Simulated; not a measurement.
# Angle-resolved view of monolayer V2O5, part 3 of 6

Wanted: the bands by layer, the work function or ionisation potential, and valence spectra of monolayer V2O5.

DFT, PBEsol+U, plane-wave PAW, default files, scalar-relativistic.

So far, gap on the k-mesh (eV): step 3 (relaxation) 2.56.

### 4. Layer-resolved bands, DOS and potential

The main run: bands along the zone's path, the projected DOS and the planar potential.

input.yaml

```yaml
crystal:
  lattice:
    - [6.2788537958, -0.0096791819, 0.0]
    - [1.5930053099, 6.2152207815, 0.0]
    - [0.0, 0.0, 19.5947179511]
  atoms:
    - { symbol: O, position: [0.468441728, 0.2914800833, 0.615091533] }
    - { symbol: O, position: [0.1612882143, 0.8596287183, 0.5981675827] }
    - { symbol: O, position: [0.1179886687, 0.2898819829, 0.5352543303] }
    - { symbol: V, position: [0.4063158866, 0.2898430162, 0.5378126461], spin: 2.0 }
    - { symbol: V, position: [0.2513240237, 0.8353726949, 0.522791517], spin: 2.0 }
    - { symbol: O, position: [0.4634197138, 0.9845416869, 0.5113069944] }
    - { symbol: O, position: [0.362347683, 0.5632257643, 0.5062787906] }
    - { symbol: O, position: [0.787151919, 0.6462220269, 0.4937212094] }
    - { symbol: O, position: [0.6860798882, 0.2249061043, 0.4886930056] }
    - { symbol: V, position: [0.8981755783, 0.3740750962, 0.477208483], spin: 2.0 }
    - { symbol: V, position: [0.7431837154, 0.919604775, 0.4621873539], spin: 2.0 }
    - { symbol: O, position: [0.0315109333, 0.9195658082, 0.4647456697] }
    - { symbol: O, position: [-0.0117886123, 0.3498190728, 0.4018324173] }
    - { symbol: O, position: [0.681057874, 0.9179677079, 0.384908467] }
magnetization:
  spin_polarized: true
kpoints:
  mp_grid: { grid: [4, 4, 1] }
scf:
  occupations: { method: fermi_dirac, width: 0.02 }
  n_extra_bands: 17
hamiltonian:
  xc: pbesol
  pseudopotentials: { kind: paw }
  hubbard:
    projectors: ortho-atomic
    sites: [{ species: V, l: d, u_eff: 3.25 }]
output:
  forces: true
  write_potential: true
  volumetric_format: []
  dos:
    projected: true
    de: 0.05
    e_range: [-30, 12]
    method: { smearing: { sigma: 0.12, scheme: gaussian } }
  eigenstates:
    kpoints:
      - [0.5, 0.0, 0.0]
      - [0.4375, 0.0, 0.0]
      - [0.375, 0.0, 0.0]
      - [0.3125, 0.0, 0.0]
      - [0.25, 0.0, 0.0]
      - [0.1875, 0.0, 0.0]
      # [... 30 more points ...]
      - [0.41666667, -0.41666667, 0.0]
      - [0.45833333, -0.45833333, 0.0]
    e_range: [-8.0, 6.0]
    unfold:
      supercell_matrix: [[1, 0, 0], [0, 1, 0], [0, 0, 1]]
      layers:
        axis: 3
        edges: [0.180772, 0.433976, 0.452238, 0.547762, 0.56733, 0.819227]
```

The run is started by

```console
> dft run input.yaml --threads 4 --pin off --max-ram 14336MiB --backend cpu --events-out ev --progress --plain --runs-dir out
```

Numbers of over 12 decimals in the logs are rounded to 6 here.

What it wrote:

```text
[...]
Crystal: 14 atoms, lattice volume = 764.975 Å³
Basis set: ecut = 420 eV, 14939 PW (Γ), exchange–correlation on 90×90×270 points (8 copies of the dense FFT grid, shifted against one another)
Bands: 73, of which v1, the nominal top of the filled ones, is band 56 counted from 1 (55 counted from 0)
Symmetry: 2 space group operations
[...]
k-points: 10 of 16
[...]
Starting moments: Σ|m| = 8 μB on 4 of 14 sites
[...]
SCF iter   1: F=—  HF=-17159.137841 eV  |F-HF|=—  |Δ(HF+E_count)|=         —  Δρ=8.47e-2 (↑8.47e-2 ↓5.28e-2)  dr2=1.11e2  dr2_m=1.06e1  M=0.000 μB ∫|m|=2.437 μB  β_m=0.30  ethr=3.10e-3  ⟨swp⟩=7.5  Hψ=5577  notcnv=0
[...]
SCF iter  26: F=-17141.659726 eV  HF=-17141.659726 eV  |F-HF|=6.91e-11  |Δ(HF+E_count)|=  3.64e-11  Δρ=1.06e-7 (↑8.79e-8 ↓1.06e-7)  dr2=8.22e-11  dr2_m=4.74e-11  M=0.000 μB ∫|m|=0.000 μB  ethr=1.00e-12  ⟨swp⟩=4.5  Hψ=6367  notcnv=0
SCF 1 converged in 26 iterations: F = -17141.659726 eV  dr2 = 8.22e-11
[...]
NSCF: frozen V_eff on 38 k-points
SCF converged after 26 iterations
Magnetization: 0.0000 μB (56.0000 up, 56.0000 down)
Absolute magnetization: 0.0000 μB (∫|ρ↑−ρ↓|, with the PAW one-centre terms)
[...]
Per-site moments (μB) at R_I (Å): [(-1.1532366393327974e-6, 0.645305), (1.9568648625557862e-6, 0.649846), (-2.9118411808978385e-7, 0.728896), (6.891881266148856e-7, 0.645305), (-1.3397997136856007e-6, 0.649846), (3.828797641528146e-7, 0.757163), (-3.290144641265475e-7, 0.719078), (-3.2901446404633556e-7, 0.719078), (3.8287976433276953e-7, 0.757163), (-1.3397997136880622e-6, 0.649846), (6.891881266829463e-7, 0.645305), (-2.911841181101366e-7, 0.728896), (1.9568648625875953e-6, 0.649846), (-1.1532366392415516e-6, 0.645305)]
Free energy (F): -17141.659726 eV
[...]
Internal energy: -17141.659726 eV  (E = F + TS)
E sigma→0 (E₀):  -17141.659726 eV
Fermi energy:    -4.431343 eV
[...]
--- Forces (eV/Å), atoms counted from 1 ---
  atom   1  O      0.00016405     0.00084301     0.01079870
  atom   2  O      0.00043998     0.00043711     0.00524121
  atom   3  O      0.00801618    -0.00389448     0.00216873
  atom   4  V     -0.00641173    -0.00323723     0.01737941
  atom   5  V     -0.00178453     0.01126279     0.01822021
  atom   6  O      0.00952458     0.00854744     0.00202723
  atom   7  O      0.00085815    -0.01119474     0.00005688
  atom   8  O     -0.00085815     0.01119474    -0.00005688
  atom   9  O     -0.00952458    -0.00854744    -0.00202723
  atom  10  V      0.00178453    -0.01126279    -0.01822021
  atom  11  V      0.00641173     0.00323723    -0.01737941
  atom  12  O     -0.00801618     0.00389448    -0.00216873
  atom  13  O     -0.00043998    -0.00043711    -0.00524121
  atom  14  O     -0.00016405    -0.00084301    -0.01079870
  max |Σ_I F_I| component: 5.96e-19 eV/Å
--- Band table (eV; the first three rows and the last of 20) ---
  k-point 0 ↑: bands = [... 52 lower, -6.2364, -6.1205, -5.9479, -5.8536, -2.7974, -2.7841, -2.0010, -1.9682, ... 13 higher]
  k-point 1 ↑: bands = [... 52 lower, -6.3072, -6.0800, -5.8625, -5.8341, -2.8617, -2.7854, -2.1364, -1.9452, ... 13 higher]
  k-point 2 ↑: bands = [... 52 lower, -6.2718, -6.0509, -5.9199, -5.8235, -2.8874, -2.8275, -2.0831, -1.9168, ... 13 higher]
  k-point 9 ↓: bands = [... 52 lower, -6.2556, -6.0441, -5.9669, -5.7091, -3.1463, -3.1112, -2.2772, -2.0898, ... 13 higher]
Occupation matrices written to <dir>
```

Run time: 2.1 min. Hardware: 4 threads of Arm Neoverse V2, shared host; peak memory 3.5 GiB; 8.1 min of CPU time.

This step gave:

| Property | Result |
| --- | --- |
| free energy | -17141.6597 eV |
| zero of energy | valence-band maximum |
| share of occupied states in no projected shell | 0.005 of the occupied states in the window |
| upper vacuum level less the lowest empty level (Kohn–Sham affinity) | 6.210 eV |

A(k,E), total, spin up over k along the path and E. Zero: valence-band maximum.

Ten even steps from '_' (0.1 eV⁻¹) to '@' (8.5 eV⁻¹), each cell a mean:
```
==++++++++++++++++++==----======++++++++++++++++++++========
----====----::::--------------========--::----==========----
****++++++************++++++++++++++++++******++++++++++++++
++****##%%%%@@@@@@@@%%%%%%%%%%####%%%%%%@@%%%%%%##****####%%
**++++++++++++==========++====++++++++++++++==++++****++++==
....::------------------::......::::--------------::........
::::..__________________..----::....____________....::------
____________________________________________________________
____________________________________________________________
____________________________________________________________
::::::::......::::::::::::::::::::::::....::::::::::::::::::
######%%%%@@@@%%%%##########%%%%%%%%%%%%@@%%%%##############
##%%%%%%%%##**####%%######******########**####%%%%%%####****
@@%%%%################%%%%@@@@@@@@%%################%%%%@@@@
######**####%%%%%%@@@@@@%%%%%%##**######%%%%%%@@@@@@@@@@@@@@
****##%%%%%%%%%%%%########****##%%%%%%%%%%%%%%####**********
++****************++++++++********************++++++++******
%%######****************************************####********
::----------------------------------------------------------
____________________________________________________________
____________________________________________________________
____________________________________________________________
```
Columns: k along the path (Å⁻¹) from 0 to 2.46 (not evenly spaced); rows upwards: E (eV) from -6.42 to 6.12.

A(k,E), total, spin dn over k along the path and E. Zero: valence-band maximum.

Ten even steps from '_' (0.1 eV⁻¹) to '@' (8.5 eV⁻¹), each cell a mean:
```
==++++++++++++++++++==----======++++++++++++++++++++========
----====----::::--------------========--::----==========----
****++++++************++++++++++++++++++******++++++++++++++
++****##%%%%@@@@@@@@%%%%%%%%%%####%%%%%%@@%%%%%%##****####%%
**++++++++++++==========++====++++++++++++++==++++****++++==
....::------------------::......::::--------------::........
::::..__________________..----::....____________....::------
____________________________________________________________
____________________________________________________________
____________________________________________________________
::::::::......::::::::::::::::::::::::....::::::::::::::::::
######%%%%@@@@%%%%##########%%%%%%%%%%%%@@%%%%##############
##%%%%%%%%##**####%%######******########**####%%%%%%####****
@@%%%%################%%%%@@@@@@@@%%################%%%%@@@@
######**####%%%%%%@@@@@@%%%%%%##**######%%%%%%@@@@@@@@@@@@@@
****##%%%%%%%%%%%%########****##%%%%%%%%%%%%%%####**********
++****************++++++++********************++++++++******
%%######****************************************####********
::----------------------------------------------------------
____________________________________________________________
____________________________________________________________
____________________________________________________________
```
Columns: k along the path (Å⁻¹) from 0 to 2.46 (not evenly spaced); rows upwards: E (eV) from -6.42 to 6.12.

A(k,E), top over k along the path and E. Zero: valence-band maximum.

Ten even steps from '0' (0.02 eV⁻¹) to '9' (4.06 eV⁻¹), each cell a mean:
```
112221111111122111111222211112
111111011111111111111111111111
222222222222222221122222222222
222333333333333333333333222333
211111111111111111111111222111
000000000000000000000000000000
000000000000000000000000000000
000000000000000000000000000000
000000000000000000000000000000
000000000000000000000000000000
111111111111111111111111111111
666667776665677776677766556677
777776677777766666666678887766
998888887778899998888877778899
666778888899877777788888888888
555555555555444455555555544444
222222222112222222222222222222
111000000001111000000000111111
000000000000000000000000000000
000000000000000000000000000000
000000000000000000000000000000
000000000000000000000000000000
```
Columns: k along the path (Å⁻¹) from 0 to 2.46 (not evenly spaced); rows upwards: E (eV) from -6.42 to 6.12.

A(k,E), middle over k along the path and E. Zero: valence-band maximum.

Ten even steps from '_' (0.1 eV⁻¹) to '@' (11.7 eV⁻¹), each cell a mean:
```
++++****++++++++++++====--======++++++++++++++++++++========
--======----::::------------==========--::----============--
****++++++**************++**++++++++++********++++++++++++**
++++**##%%%%%%@@@@@@%%%%%%##########%%%%%%%%%%%%##******####
****++++++++++++======++++++++++++++++++++++++++********++++
..::::----==============--....::::----========----::........
--::....________________..----::::..____________..::--------
____________________________________________________________
____________________________________________________________
____________________________________________________________
::::......................::::::................::....::::::
++++++****####****++++++++++++++++++****####****++++++++++++
++++****++++==++++++++++==----==++++++++====++++++++======--
++==================++++++******++++================++++++**
++++==========++++****++++**++============++++**************
++++**##########**********++++**############**++++++++++++++
++********************++************************++++++******
@@@@@@%%%%################################%%%%%%%%%%%%%%####
----========================================================
__________________________....________________________......
____________________________________________________________
____________________________________________________________
```
Columns: k along the path (Å⁻¹) from 0 to 2.46 (not evenly spaced); rows upwards: E (eV) from -6.42 to 6.12.

Peaks of A(k,E) at the labelled points: for each region the eleven nearest the zero at most, each over 6 % of that point's highest, and the highest may be left out; weight and spread sum the levels within three half widths or 0.3 eV, so near peaks share levels. Peaks of the spectral function, the first 40 of 165 rows:

```
point  weight on  E (eV)  A (1/eV)  weight near the peak  rms spread of levels (eV)
(½,0)      total   -2.66     13.77                     8                      0.181
(½,0)      total    -2.4      13.7                     8                      0.191
(½,0)      total   -2.28     14.86                     8                      0.127
(½,0)      total   -2.12     18.95                     8                      0.127
(½,0)      total   -1.74     19.18                     6                       0.09
(½,0)      total   -1.42     19.61                     8                      0.127
(½,0)      total    -1.2     13.43                    10                      0.209
(½,0)      total   -0.98     15.16                     8                      0.173
(½,0)      total   -0.92     15.33                     8                      0.173
(½,0)      total   -0.56     20.88                     8                      0.095
(½,0)      total   -0.14     13.65                     4                      0.045
(½,0)        top   -2.66     2.693                 1.378                      0.157
(½,0)        top    -2.1     4.698                 1.305                      0.072
(½,0)        top   -1.74     5.665                 1.767                      0.087
(½,0)        top   -1.54       4.1                 2.617                      0.146
(½,0)        top   -1.44     4.444                 2.386                      0.178
(½,0)        top    -1.2     3.067                 2.304                      0.209
(½,0)        top   -0.98     3.715                 1.858                      0.168
(½,0)        top    -0.7     3.161                 2.127                      0.159
(½,0)        top   -0.56     4.386                  1.68                      0.096
(½,0)        top   -0.16     2.108                 1.016                      0.164
(½,0)        top    2.68     0.594                 0.143                      0.014
(½,0)     middle   -2.66     6.712                 4.264                      0.193
(½,0)     middle    -2.4     8.727                 4.834                      0.177
(½,0)     middle   -2.28     9.019                 4.399                      0.122
(½,0)     middle   -2.12     8.634                 4.399                      0.122
(½,0)     middle   -1.74     6.384                 1.992                      0.091
(½,0)     middle    -1.4     9.328                 3.738                      0.124
(½,0)     middle    -1.2     6.395                 4.587                      0.205
(½,0)     middle   -0.92     6.845                 3.676                      0.181
(½,0)     middle   -0.58     10.12                 3.906                      0.096
(½,0)     middle   -0.14     8.278                 2.503                      0.045
(½,0)     middle    2.68     12.44                 3.154                      0.014
    Γ      total   -3.22     13.36                     6                      0.093
    Γ      total   -3.02     18.69                    12                      0.161
    Γ      total   -2.82     21.22                    12                      0.167
    Γ      total    -2.6     12.66                     6                        0.1
    Γ      total   -2.02     20.92                    10                       0.17
    Γ      total   -1.72     17.26                     8                      0.201
    Γ      total    -1.3     19.61                     6                       0.07
```

The DOS has structure finer than the step of the table below, so its rows give means over 1 eV, whole bins alone (the curve runs from -19.1 to 5.60 eV). Peaks (eV: height): total -16.1: 19.1, -15.1: 17.7, -2.0: 21.1, 4.2: 17.2; O 2p -2.7: 11.8, -2.0: 15.0, -0.7: 15.4, -0.2: 14.0; V 3d 2.8: 9.20, 3.8: 10.6, 4.2: 11.2, 4.9: 8.16; V 4p* -15.4: 0.425, -15.1: 0.461, 4.2: 0.454, 4.9: 0.434; O 2s -17.2: 5.71, -16.1: 16.7, -15.4: 13.4, -15.1: 15.3.

* holds the states left over by the projection beside any projected weight of its own. The DOS by E, zero at the valence-band maximum; means over each step; values in states/eV/cell:

```
E (eV)    total    O 2p    V 3d    V 4p*     O 2s     V 4s
   -18  0.00332  2.1e-5  7.9e-5   1.4e-5  0.00253   6.7e-4
   -17     2.94  0.0217  0.0996   0.0232     2.35    0.442
   -16     10.2  0.0547   0.697    0.158     8.86    0.416
   -15     6.84  0.0342   0.555    0.181     5.89    0.165
   -14        0       0       0        0        0        0
   -13        0       0       0        0        0        0
   -12        0       0       0        0        0        0
   -11        0       0       0        0        0        0
   -10        0       0       0        0        0        0
    -9        0       0       0        0        0        0
    -8        0       0       0        0        0        0
    -7        0       0       0        0        0        0
    -6        0       0       0        0        0        0
    -5     2.20    1.61   0.494   0.0296  0.00667   0.0621
    -4     10.2    6.87    3.04    0.112   0.0225    0.176
    -3     12.2    8.51    3.39    0.128    0.127   0.0569
    -2     14.9    11.0    3.30    0.215    0.356   0.0628
    -1     13.7    12.1    1.19    0.219    0.114   0.0377
     0     6.78    6.43   0.242   0.0607   0.0337  0.00620
     1        0       0       0        0        0        0
     2    0.142  0.0134   0.125  0.00151   8.1e-4   9.0e-4
     3     4.75   0.663    3.95   0.0720   0.0462   0.0204
     4     13.5    3.71    9.17    0.339    0.295   0.0386
     5     8.83    2.71    5.53    0.299    0.262   0.0231
```

Simulated valence spectra by photon energy, shown to 13 eV, since a deeper line would dwarf them at some energies; the 100 % can be that line's tail at the edge; this run's widths, added to any smearing of the DOS itself: Gaussian 0.3 eV, Lorentzian 0.05 eV plus 0.08 an eV of depth. Intensity against binding energy, zero at the valence-band maximum; values in % of the maximum within 13 eV:

```
binding energy (eV)  21.2 eV  100 eV  150 eV  1486.7 eV  8047.8 eV
                 -1     1.55    1.48    1.49       1.95       2.78
                  0     46.7    37.2    35.5       29.9       20.0
                  1     86.2    74.0    71.5       62.5       47.6
                  2     97.0    98.0    98.2       99.1       99.5
                  3     75.1    77.5    78.4       70.1       52.9
                  4     56.8    59.4    60.5       52.4       40.7
                  5     12.7    12.7    12.9       12.8       14.8
                  6     2.04    2.25    2.37       3.91       6.87
                  7    0.941    1.20    1.33       3.43       7.29
                  8    0.559   0.884    1.04       3.79       8.79
                  9    0.375   0.801    1.00       4.66       11.3
                 10    0.270   0.856    1.13       6.19       15.3
                 11    0.204    1.06    1.47       8.87       22.2
                 12        -    1.54    2.18       14.0       35.3
```

(Continued in part 4 of 6.)

[Logs are printed without paths, hosts, clocks, repeated set-up lines and the standing remarks that a program may print on its own settings, such as how far it seeks lower states.]

[Hosts, paths, dates, database ids (printed as entryN), source tags and the programs' standing remarks are cut or masked in the printed files.]

[Maps of the electrostatic potential energy from the program leave out the sawtooth potential of an applied field or a dipole correction, so their vacuum need not be flat; work functions include it.]
